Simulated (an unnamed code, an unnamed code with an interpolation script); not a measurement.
Computed results, one entry a study.

```json
{"subject": "From a coarse GW mesh to bands everywhere: ZnCl2 (I-42d)", "lattice_ang": [[-2.699, 2.699, 5.165], [2.699, -2.699, 5.165], [2.699, 2.699, -5.165]], "atoms": [["Zn", 0.0, 0.0, 0.0], ["Zn", 0.75, 0.25, 0.5], ["Cl", 0.375, 0.375, 0.5], ["Cl", 0.625, 0.125, 0.0], ["Cl", 0.875, 0.875, 0.5], ["Cl", 0.125, 0.625, 0.0]], "method": "DFT, LDA, plane waves, PAW; PAW set soft_1 (and 3 further levels or steps)", "program": "unnamed code and the unnamed code with an interpolation script 0.2.0", "settings_of_one_run": "cutoff 420 eV, 4×4×4 k-mesh, smearing width 0.02 eV, PAW set soft 1", "notes": "The database entry behind the starting cell has ideal inner coordinates that were not refined. The cell and positions come from the Crystallography Open Database and are kept as given unless a step says otherwise. At the band edge the lightest electron mass is 0.41 m_e at the start and 0.39 m_e in G0W0; the G0W0 masses rest on corrections from the 4×4×4 mesh alone and are rough. Bands and cutoff are finite, so the gap is not at the basis limit. The miss can reach some tenths of an eV and take either sign; the mesh is an error of its own. Above the frozen window of the model the interpolated levels need not meet the computed ones, even at points of the mesh.", "results": {"lda_gap": "3.58 eV", "g0w0_gap_over_the_zone": "6.09 eV, direct", "least_direct_g0w0_gap_in_the_model": "6.09 eV", "gw_settings": "4×4×4 mesh, 627 empty bands, screening to 150 eV, PAW set soft_1 files", "known_limits": "not at the basis limit; d shell near the gap, gap tends to lie low"}}
```

Measured cost of this study's runs, whether or not they are used above (unnamed code, LDA, ZnCl2, 6 atoms, k-mesh 4×4×4, cutoff 420 eV), all on 1 × NVIDIA H100 80GB HBM3 (shared by up to 6 runs) with 2 threads of AMD EPYC 7R13 (Zen 3), shared host:

| run | empty bands | screening cutoff | frequencies | wall time |
| --- | --- | --- | --- | --- |
| SCF and bands | – | – | – | 20 s |
| SCF and Wannier overlaps | – | – | – | 16 s |
| G0W0 | 627 | 150 eV | contour deformation | 57 s |

[Paths, hosts, dates, memory and timing lines, banners, echoed tables and standing remarks are left out of the program output.]

[Logs are printed without paths, hosts, clocks, repeated set-up lines and the standing remarks that a program may print on its own settings, such as how far it seeks lower states.]

[Runs of the session that timed out or met a known fault of the program may be left out.]

[Hosts, paths, dates, database ids (printed as entryN), source tags and the programs' standing remarks are cut or masked in the printed files.]
